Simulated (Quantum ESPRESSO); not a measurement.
# NaFeAs: orders under biaxial strain

Wanted: the trend of the moments of NaFeAs with biaxial strain.

Program: Quantum ESPRESSO 7.5. Level of theory: LDA; plane waves with GBRV 1.5 LDA potentials, no spin-orbit coupling. Results are calculated unless marked as measured.

This is a report of a sequence of runs, with most program output left out.

### 1. Starting point

The structure is tetragonal, space group P4/nmm (No. 129). The conventional cell has a = 3.877 Å, b = 3.877 Å, c = 7.322 Å, α = 90.00°, β = 90.00°, γ = 90.00°. Nearest to Na lie 5 As at 2.94 to 3.14 Å and 4 Fe at 3.26 Å. Fe has 4 As at 2.49 Å and 4 Fe at 2.74 Å and 4 Na at 3.26 Å nearest. Nearest to As lie 4 Fe at 2.49 Å and 5 Na at 2.94 to 3.14 Å. Farther neighbours are not listed.

As a file:

```cif
data_structure
_symmetry_space_group_name_H-M 'P4/nmm:1'
_symmetry_Int_Tables_number 129
_cell_length_a 3.8768
_cell_length_b 3.8768
_cell_length_c 7.3222
_cell_angle_alpha 90.000
_cell_angle_beta 90.000
_cell_angle_gamma 90.000
_cell_volume 110.05
loop_
_atom_site_label
_atom_site_type_symbol
_atom_site_symmetry_multiplicity
_atom_site_Wyckoff_symbol
_atom_site_fract_x
_atom_site_fract_y
_atom_site_fract_z
_atom_site_occupancy
Na1 Na 2 c 0.00000 0.50000 0.35718 1
Fe1 Fe 2 a 0.00000 0.00000 0.00000 1
As1 As 2 c 0.50000 0.00000 0.21372 1
```

The cell comes from Materials Project 2023-11-01, a database of computed structures, and need not be the stable phase.

### 2. Biaxial 0.94, ferro ++

Lengths in the Cartesian xy plane scale by the factor; z is kept. Atoms keep their fractional places. Seeded atoms are those given a starting moment.

Input file pw.in:

```
&CONTROL
  calculation = 'scf'
  prefix = 'pwscf'
  outdir = './tmp'
  pseudo_dir = './pseudo'
  disk_io = 'nowf'
  tprnfor = .true.
  tstress = .true.
/
&SYSTEM
  ibrav = 0
  nat = 6
  ntyp = 3
  ecutwfc = 40
  ecutrho = 280
  nbnd = 43
  occupations = 'smearing'
  smearing = 'fd'
  degauss = 0.00734986
  nspin = 2
  starting_magnetization(1) = 0
  starting_magnetization(2) = 0.175
  starting_magnetization(3) = 0
/
&ELECTRONS
  conv_thr = 1.2d-08
  electron_maxstep = 150
  mixing_beta = 0.3
/
ATOMIC_SPECIES
Na     22.9898 na_lda_v1.5.uspp.F.UPF
Fe     55.8450 fe_lda_v1.5.uspp.F.UPF
As     74.9216 as_lda_v1.uspp.F.UPF
CELL_PARAMETERS angstrom
   3.6441616568    0.0000000000    0.0000000000
   0.0000000000    3.6441616568    0.0000000000
   0.0000000000    0.0000000000    7.3221662300
ATOMIC_POSITIONS crystal
Na      0.0000000000    0.5000000000    0.3571843000
Na      0.5000000000    0.0000000000    0.6428157000
Fe      0.0000000000    0.0000000000    0.0000000000
Fe      0.5000000000    0.5000000000    0.0000000000
As      0.5000000000    0.0000000000    0.2137191700
As      0.0000000000    0.5000000000    0.7862808300
K_POINTS automatic
8 8 4 0 0 0
```

Run with:

```bash
> OMP_NUM_THREADS=1 mpirun -n 4 pw.x -nk 4 -in pw.in > pw.out
```

It took 79 s on 4 MPI ranks of Arm Neoverse V1, shared host; peak memory 0.73 GiB.

Spin moment in the atom's sphere by atom:

| atom | spin moment in the atom's sphere (μB) |
| --- | --- |
| Na1 | 0.01 |
| Na2 | 0.01 |
| Fe3 | 1.44 |
| Fe4 | 1.44 |
| As5 | -0.04 |
| As6 | -0.04 |

Numbers from this step:

```yaml
smearing_term_ts: 0.1394 eV
pressure: -1.384 GPa
magnetization: 2.936 μB
absolute_magnetization: 3.213 μB
final_state: ferromagnetic
```

### 3. Biaxial 0.94, antiferro +-

Changes to pw.in since step 2:

```diff
@@ -12,6 +12,6 @@
   nat = 6
-  ntyp = 3
+  ntyp = 4
   ecutwfc = 40
   ecutrho = 280
-  nbnd = 43
+  nbnd = 40
   occupations = 'smearing'
@@ -22,3 +22,4 @@
   starting_magnetization(2) = 0.175
-  starting_magnetization(3) = 0
+  starting_magnetization(3) = -0.175
+  starting_magnetization(4) = 0
 /
@@ -31,3 +32,4 @@
 Na     22.9898 na_lda_v1.5.uspp.F.UPF
-Fe     55.8450 fe_lda_v1.5.uspp.F.UPF
+Fe1    55.8450 fe_lda_v1.5.uspp.F.UPF
+Fe2    55.8450 fe_lda_v1.5.uspp.F.UPF
 As     74.9216 as_lda_v1.uspp.F.UPF
@@ -40,4 +42,4 @@
 Na      0.5000000000    0.0000000000    0.6428157000
-Fe      0.0000000000    0.0000000000    0.0000000000
-Fe      0.5000000000    0.5000000000    0.0000000000
+Fe1     0.0000000000    0.0000000000    0.0000000000
+Fe2     0.5000000000    0.5000000000    0.0000000000
 As      0.5000000000    0.0000000000    0.2137191700
```

The job ended after 91 s (4 MPI ranks; peak memory 0.71 GiB; 6.1 min of CPU time).

Spin moment in the atom's sphere by atom:

| atom | spin moment in the atom's sphere (μB) |
| --- | --- |
| Na1 | 0.00 |
| Na2 | 0.00 |
| Fe3 | 1.48 |
| Fe4 | -1.48 |
| As5 | 0.00 |
| As6 | 0.00 |

This step gave:

```
smearing term TS       : 0.1726 eV
pressure               : -0.568 GPa
magnetization          : 0 μB
absolute magnetization : 3.301 μB
final state            : antiferromagnetic
```

### 4. Biaxial 0.94, no spin polarisation

Changes to pw.in since step 3:

```diff
@@ -12,3 +12,3 @@
   nat = 6
-  ntyp = 4
+  ntyp = 3
   ecutwfc = 40
@@ -19,7 +19,2 @@
   degauss = 0.00734986
-  nspin = 2
-  starting_magnetization(1) = 0
-  starting_magnetization(2) = 0.175
-  starting_magnetization(3) = -0.175
-  starting_magnetization(4) = 0
 /
@@ -32,4 +27,3 @@
 Na     22.9898 na_lda_v1.5.uspp.F.UPF
-Fe1    55.8450 fe_lda_v1.5.uspp.F.UPF
-Fe2    55.8450 fe_lda_v1.5.uspp.F.UPF
+Fe     55.8450 fe_lda_v1.5.uspp.F.UPF
 As     74.9216 as_lda_v1.uspp.F.UPF
@@ -42,4 +36,4 @@
 Na      0.5000000000    0.0000000000    0.6428157000
-Fe1     0.0000000000    0.0000000000    0.0000000000
-Fe2     0.5000000000    0.5000000000    0.0000000000
+Fe      0.0000000000    0.0000000000    0.0000000000
+Fe      0.5000000000    0.5000000000    0.0000000000
 As      0.5000000000    0.0000000000    0.2137191700
```

Run time: 37 s. Hardware: 4 MPI ranks; peak memory 0.57 GiB; 2.5 min of CPU time.

This step gave:

```yaml
smearing_term_ts: 0.2157 eV
pressure: -3.353 GPa
final_state: non-magnetic (no spin polarisation)
```

### 5. Biaxial 1.06, ferro ++

Changes to pw.in since step 4:

```diff
@@ -15,3 +15,3 @@
   ecutrho = 280
-  nbnd = 40
+  nbnd = 43
   occupations = 'smearing'
@@ -19,2 +19,6 @@
   degauss = 0.00734986
+  nspin = 2
+  starting_magnetization(1) = 0
+  starting_magnetization(2) = 0.175
+  starting_magnetization(3) = 0
 /
@@ -30,4 +34,4 @@
 CELL_PARAMETERS angstrom
-   3.6441616568    0.0000000000    0.0000000000
-   0.0000000000    3.6441616568    0.0000000000
+   4.1093737832    0.0000000000    0.0000000000
+   0.0000000000    4.1093737832    0.0000000000
    0.0000000000    0.0000000000    7.3221662300
```

Wall time 96 s (4 MPI ranks); peak memory 0.86 GiB.

Read from the output:

| Quantity | Value |
| --- | --- |
| smearing term TS | 0.1722 eV |
| pressure | -10.60 GPa |
| magnetization | 5.652 μB |
| absolute magnetization | 5.884 μB |
| final state | ferromagnetic |
| largest moment | 2.714 μB |

### 6. A faulty input

One input was spoiled on purpose, to see how the program answers.

Changes to pw.in since step 5:

```diff
@@ -26,3 +26,3 @@
   conv_thr = 1.2d-08
-  electron_maxstep = 150
+  electron_maxstep = 60
   mixing_beta = 0.3
@@ -34,4 +34,4 @@
 CELL_PARAMETERS angstrom
-   4.1093737832    0.0000000000    0.0000000000
-   0.0000000000    4.1093737832    0.0000000000
+   3.8767677200    0.0000000000    0.0000000000
+   0.0000000000    3.8767677200    0.0000000000
    0.0000000000    0.0000000000    7.3221662300
@@ -46 +46,3 @@
 8 8 4 0 0 0
+HUBBARD {ortho-atomic}
+U Na-6f 5.0
```

The job ended after 0.68 s (4 MPI ranks; peak memory 0.05 GiB).

The input was rejected at the start.

The program's message: “determine_hubbard_occ (1): Mismatch between the requested and available manifolds”

The fault put into the input: a U on a shell that the file lacks.

### 7. All points

The runs not shown differ from these in the moved quantity alone.

States, by row:

| biaxial | ferro ++ | antiferro +- | no spin polarisation |
| --- | --- | --- | --- |
| 0.94 | ferromagnetic | antiferromagnetic | non-magnetic |
| 0.96 | ferromagnetic | antiferromagnetic | non-magnetic |
| 0.98 | ferromagnetic | antiferromagnetic | non-magnetic |
| 1 | ferromagnetic | antiferromagnetic | non-magnetic |
| 1.02 | ferromagnetic | antiferromagnetic | non-magnetic |
| 1.04 | ferromagnetic | antiferromagnetic | non-magnetic |
| 1.06 | ferromagnetic | antiferromagnetic | non-magnetic |

The largest site moment by biaxial:

| biaxial (factor) | ferro ++ (μB) | antiferro +- (μB) |
| --- | --- | --- |
| 0.9400 | 1.44 | 1.48 |
| 0.9600 | 1.51 | 1.73 |
| 0.9800 | 1.73 | 1.94 |
| 1.0000 | 2.20 | 2.13 |
| 1.0200 | 2.42 | 2.29 |
| 1.0400 | 2.58 | 2.43 |
| 1.0600 | 2.71 | 2.55 |

Energy less that of the parallel start against biaxial; values in meV a seeded atom:

| biaxial (factor) | antiferro +- | no spin polarisation |
| --- | --- | --- |
| 0.9400 | 51.1 | 96.6 |
| 0.9600 | 15.8 | 98.5 |
| 0.9800 | -24.5 | 104 |
| 1.0000 | -53.7 | 128 |
| 1.0200 | -70.4 | 172 |
| 1.0400 | -80.5 | 226 |
| 1.0600 | -85.2 | 290 |

The energy over the lowest by biaxial; values in meV an atom:

| biaxial (factor) | ferro ++ | antiferro +- | no spin polarisation |
| --- | --- | --- | --- |
| 0.9400 | 0 | 17.0 | 32.2 |
| 0.9600 | 7.97 | 13.3 | 40.8 |
| 0.9800 | 32.8 | 24.6 | 67.5 |
| 1.0000 | 66.5 | 48.6 | 109 |
| 1.0200 | 107 | 83.1 | 164 |
| 1.0400 | 153 | 127 | 229 |
| 1.0600 | 206 | 177 | 303 |

### 8. Results

- moment, parallel start: 1.44 to 2.71 μB
- states met from these starts: antiferromagnetic and ferromagnetic

The moment of the parallel start goes from 1.44 μB at 0.94 to 2.71 μB at 1.06. The net moment of the cell goes from 2.94 to 5.65 μB. The radius of the spheres follows the nearest distance, so part of the change of the site moments is the spheres'. The largest moment of the start antiferro +- lies between 1.48 and 2.55 μB. The start antiferro +- crosses the parallel one in energy within the series: it lies lower at 0.98, 1, 1.02, 1.04 and 1.06. Energies are free energies at an electronic temperature of 1160 K, which lowers moments and differences where the moments are itinerant.

[Logs and program files are shortened in this print: banners, set-up blocks, solver, clock and traceback lines can be left out without a mark of their own.]

[Logs are printed without paths, hosts, clocks, repeated set-up lines and the standing remarks that a program may print on its own settings, such as how far it seeks lower states.]

[Hosts, paths, dates, database ids (printed as entryN), source tags and the programs' standing remarks are cut or masked in the printed files.]

[Where a cell is said to come from a database of computed structures, the database is the Materials Project.]
